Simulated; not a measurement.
# Charge state −3 of V_B in BP (F-43m), part 2 of 2

Aim: the structure, spin and electronic states of V_B in BP (F-43m) with charge −3. The model is a cell of 36 host atoms with 1 B taken out.

Plane-wave PAW DFT, r2SCAN; relaxation and single points of a defect supercell at fixed charge in a uniform background.

So far: Starting point; Relaxation, r2SCAN.

## (3) Single point on the relaxed structure

Level of this step: plane-wave PAW DFT, r2SCAN; single point of a charged defect supercell on the structure relaxed with r2SCAN; PAW set soft_1.

The relaxed structure is kept and the sampling changed to a 2×2×2 shifted mesh. This run also reports how far each state near the gap is spread.

The sampling is now a 2×2×2 shifted mesh.

qm3.point/input.yaml

```yaml
crystal:
  checkpoint: "../qm3.relax.run"
  host: checkpoint
total_charge: -3
basis:
  ecutwfc: 500
  xc_grid: 2
hamiltonian:
  xc: r2scan
  pseudopotentials: { kind: paw, paw: { folder: soft_1 } }
kpoints:
  mp_grid: { grid: [2, 2, 2], shift: [0.5, 0.5, 0.5] }
scf:
  occupations: { method: fermi_dirac, width: 0.01 }
  max_iter: 80
output:
  forces: true
  eigenvalues: true
  charged_corrections:
    epsilon: 9.31
    static_epsilon: 9.42
    defect_position: [0.5, 0.333333, 0.666667]
  eigenstates: { localisation: true }
  populations: true
checkpoint:
  read: "../qm3.relax.run"
  write: "../qm3.point.run"
  compress: false
  write_wavefunctions: false
  write_every: 100000
```

Run with:

```
dft run input.yaml --threads 4 --pin off --max-ram 7536MiB --backend cpu --events-out ev --progress --plain --runs-dir out
```

Numbers of over 12 decimals in the logs are rounded to 6 here.

What it wrote:

```text
[...]
crystal.checkpoint: the structure is that of <dir>, a `relax` run, at its step 5: its result, under r2scan at a charge of -3 e; 35 atoms read, 0 with a starting moment; crystal.structure_sha256 for this input is
[...]
Crystal: 35 atoms, lattice volume = 420.086 Å³
Basis set: ecut = 500 eV, 10687 PW (Γ), exchange–correlation on 96×144×144 points (8 copies of the dense FFT grid, shifted against one another)
Bands: 107, of which v1, the nominal top of the filled ones, is band 72 counted from 1 (71 counted from 0)
Symmetry: 1 space group operations
[...]
k-points: 4 of 8 (time reversal used)
[...]
Stability of the state it starts from, as read at its close in the unpolarized treatment: not read negative (Ritz values of 1 − χ₀K, real part plus size of imaginary part, from 0.99 to 1.2, by its mixing steps under no symmetry)
[...]
SCF iter   6: F=-16311.095097 eV  HF=-16311.095097 eV  |F-HF|=2.70e-8  |Δ(HF+E_count)|=   1.21e-7  Δρ=4.42e-6  dr2=7.03e-8  dr2_τ=1.58e-9  ethr=6.94e-11  ⟨swp⟩=9.8  Hψ=2101  notcnv=0
SCF 1 converged in 6 iterations: F = -16311.095097 eV  dr2 = 7.03e-8
[...]
SCF converged after 6 iterations
Free energy (F): -16311.095097 eV
[...]
Internal energy: -16311.095097 eV  (E = F + TS)
E sigma→0 (E₀):  -16311.095097 eV
Fermi energy:    10.363100 eV
[...]
--- Forces (eV/Å), atoms counted from 1 ---
  atom   1  B     -0.36850970     0.03430223     0.00654893
  atom   2  P      0.32363693    -0.04298410     0.03447900
  [... 1 atom left out ...]
  atom   4  P      0.52480452    -0.05066181    -0.05721529
  atom   5  B     -0.25720708     0.02077280     0.10981524
  atom   6  P      0.30331959    -0.39012071     0.13801392
  [... 2 atoms left out ...]
  atom   9  B     -0.26485956     0.10692083     0.02077255
  atom  10  P      0.28830929     0.13476299    -0.38732613
  atom  11  B     -0.37716589    -0.04315665    -0.04140774
  [... 10 atoms left out ...]
  atom  22  P      0.10392228     0.17180132     0.17052016
  atom  23  B     -0.44538952     0.03531151     0.00894786
  [... 1 atom left out ...]
  atom  25  B     -0.39005299     0.06779214    -0.06416485
  [... 1 atom left out ...]
  atom  27  B     -0.44742148     0.01436022     0.03335410
  [... 8 atoms left out ...]
  max |Σ_I F_I| component: 2.86e-3 eV/Å
--- Charged-cell corrections in eV (Makov–Payne, q = -3.000 e, ε = 9.310 of the electrons, 9.420 with the ions) ---
[...]
E_corr1          = +2.606131  (monopole, q²α_M/2εL)
  F Makov-Payne    = n/a  (the rows are of the electrons' constant alone; dft place-levels tells what screens the charge)
[...]
--- Band table (eV) ---
[...]
[... further k-points left out ...]
--- Löwdin populations: 35 sites ---
  site symbol       q [e]
     0      B      3.6713
     1      P      4.3636
  [... 1 atom left out ...]
     3      P      4.7617
     4      B      3.6653
     5      P      4.7706
  [... 2 atoms left out ...]
     8      B      3.6654
     9      P      4.7707
    10      B      3.6689
  [... 10 atoms left out ...]
    21      P      4.7772
    22      B      3.6859
  [... 1 atom left out ...]
    24      B      3.6902
  [... 1 atom left out ...]
    26      B      3.6863
  [... 8 atoms left out ...]
  spilling = 0.009220 (of n_electrons = 144.000000)
```

Elapsed: 5.3 s, on 4 threads of AMD EPYC 9B45 (Zen 5), shared host; peak memory 1.5 GiB.

Under r2SCAN at a 2×2×2 shifted mesh the largest force component on this structure is 0.52 eV/Å, so it isn't at rest in these settings.

States next to the filling edge at the first k-point, on the run's own zero (eigenstates.tsv). The participation number counts the atoms that a state is spread over, of 35; bands count from 0.

| spin | band | energy (eV) | occupation | participation | largest share on | share |
| --- | --- | --- | --- | --- | --- | --- |
| both | 66 | 7.460 | 2.00 | 29.5 | B13 | 0.05 |
| both | 67 | 7.808 | 2.00 | 29.2 | P12 | 0.05 |
| both | 68 | 8.147 | 2.00 | 28.2 | B1 | 0.06 |
| both | 69 | 9.459 | 2.00 | 9.0 | P4 | 0.27 |
| both | 70 | 9.645 | 2.00 | 6.8 | P22 | 0.32 |
| both | 71 | 9.959 | 2.00 | 8.6 | P6 | 0.22 |
| both | 72 | 11.067 | 0.00 | 30.7 | P29 | 0.05 |
| both | 73 | 11.328 | 0.00 | 30.1 | P31 | 0.06 |
| both | 74 | 11.546 | 0.00 | 29.2 | P26 | 0.05 |
| both | 75 | 11.582 | 0.00 | 27.9 | P31 | 0.07 |
| both | 76 | 12.002 | 0.00 | 31.5 | P24 | 0.04 |

Under r2SCAN at the first k-point of a 2×2×2 shifted mesh, the highest filled state is spread over 9 of 35 atoms, and the lowest empty one, 1.11 eV above it, is spread over 31 of 35 atoms.

Valence electrons by atom (Löwdin), nearest atoms first, with the excess over far atoms of the same element, which can also hold differences between inequivalent host sites (the log counts sites from 0):

```csv
atom,distance from the centre (Å),electrons,excess
P22,1.84,4.777,0.415
P4,1.86,4.762,0.400
P6,1.91,4.771,0.408
P10,1.92,4.771,0.409
B23,3.16,3.686,0.011
B27,3.16,3.686,0.011
B5,3.18,3.665,-0.010
B9,3.18,3.665,-0.010
```

From the caveats of place-levels on the r2SCAN run of this state at a 2×2×2 shifted mesh, each cut to its opening words:

- charge −3: it parts from the run at its places by a charge that spreads by about 1 Å along one vector (0.9 Å or more is wide), by its potential at epsilon 9.31, taken for [...]
- charge −3: a band-filling correction moves a carrier to the host's band edge, which changes its energy by -0.758 eV
- charge −3: its sublattices stand up to 0.0019 Å off the host's, which by the two runs' forces adds about +0.01 eV to its energy against the host's, and moves the band [...]

## (4) Outcome

| Item | Value |
| --- | --- |
| charge | −3 |
| total moment | none, the run has no spin polarisation |
| energy gained in the first finished relaxation of this state as set up | 1.45 eV, from the randomly displaced start |
| largest displacement from the ideal sites | 0.11 Å |
| atoms nearest to the centre | P 1.84, P 1.86, P 1.91, P 1.92, B 3.16, B 3.16, B 3.18, B 3.18, B 3.20, B 3.21, B 3.21, B 3.22, B 3.22, B 3.22 Å |
| highest filled state at the first k-point | spread over 9 of 35 atoms |
| lowest empty state at the first k-point | 1.11 eV above it, spread over 31 of 35 atoms |

What this shows: At charge −3 the cell relaxes by 1.45 eV from its start (a figure that depends in part on that start) in its first finished relaxation; after the last one (r2SCAN) atoms stand up to 0.11 Å from the ideal sites; at the first k-point the highest filled state is spread over 9 of 35 atoms and the lowest empty one lies 1.11 eV above it. place-levels (r2SCAN) holds charge −3 at 0 μB, and puts (−2/−3) at 1.25 eV (with band filling) (no change of the lowest state) above the valence top, with a gap of 1.24 eV. The energy fell by 1.449 eV from the randomly displaced start; against the sites as typed, P22 ends farthest off, by 0.11 Å, once the mean shift is taken out. Against a neutral run at the same places, place-levels reads the difference in charge as wide (1.00 Å where it is widest against the cell, wide from 0.91 Å); the carrier so read can be that of either run. Under r2SCAN at a 2×2×2 shifted mesh, the place-levels run that reads this state adds a band-filling term of -0.76 eV, which it does where it finds carriers beyond a band edge of the host. Limits: the images are only 6.4 Å apart; r2SCAN makes the gap too small and tends to spread out bound carriers; force components of up to 0.52 eV/Å remain in a run at the final settings.

[Logs are printed without paths, hosts, clocks, repeated set-up lines and the standing remarks that a program may print on its own settings, such as how far it seeks lower states.]

[Hosts, paths, dates, database ids (printed as entryN), source tags and the programs' standing remarks are cut or masked in the printed files.]

[A defect's name tells the site on which it was built; relaxed atoms can leave that site.]

[For some hosts the program warned that the k-mesh of the response run may be too coarse for force constants and the static dielectric constant; such warnings are not shown here.]
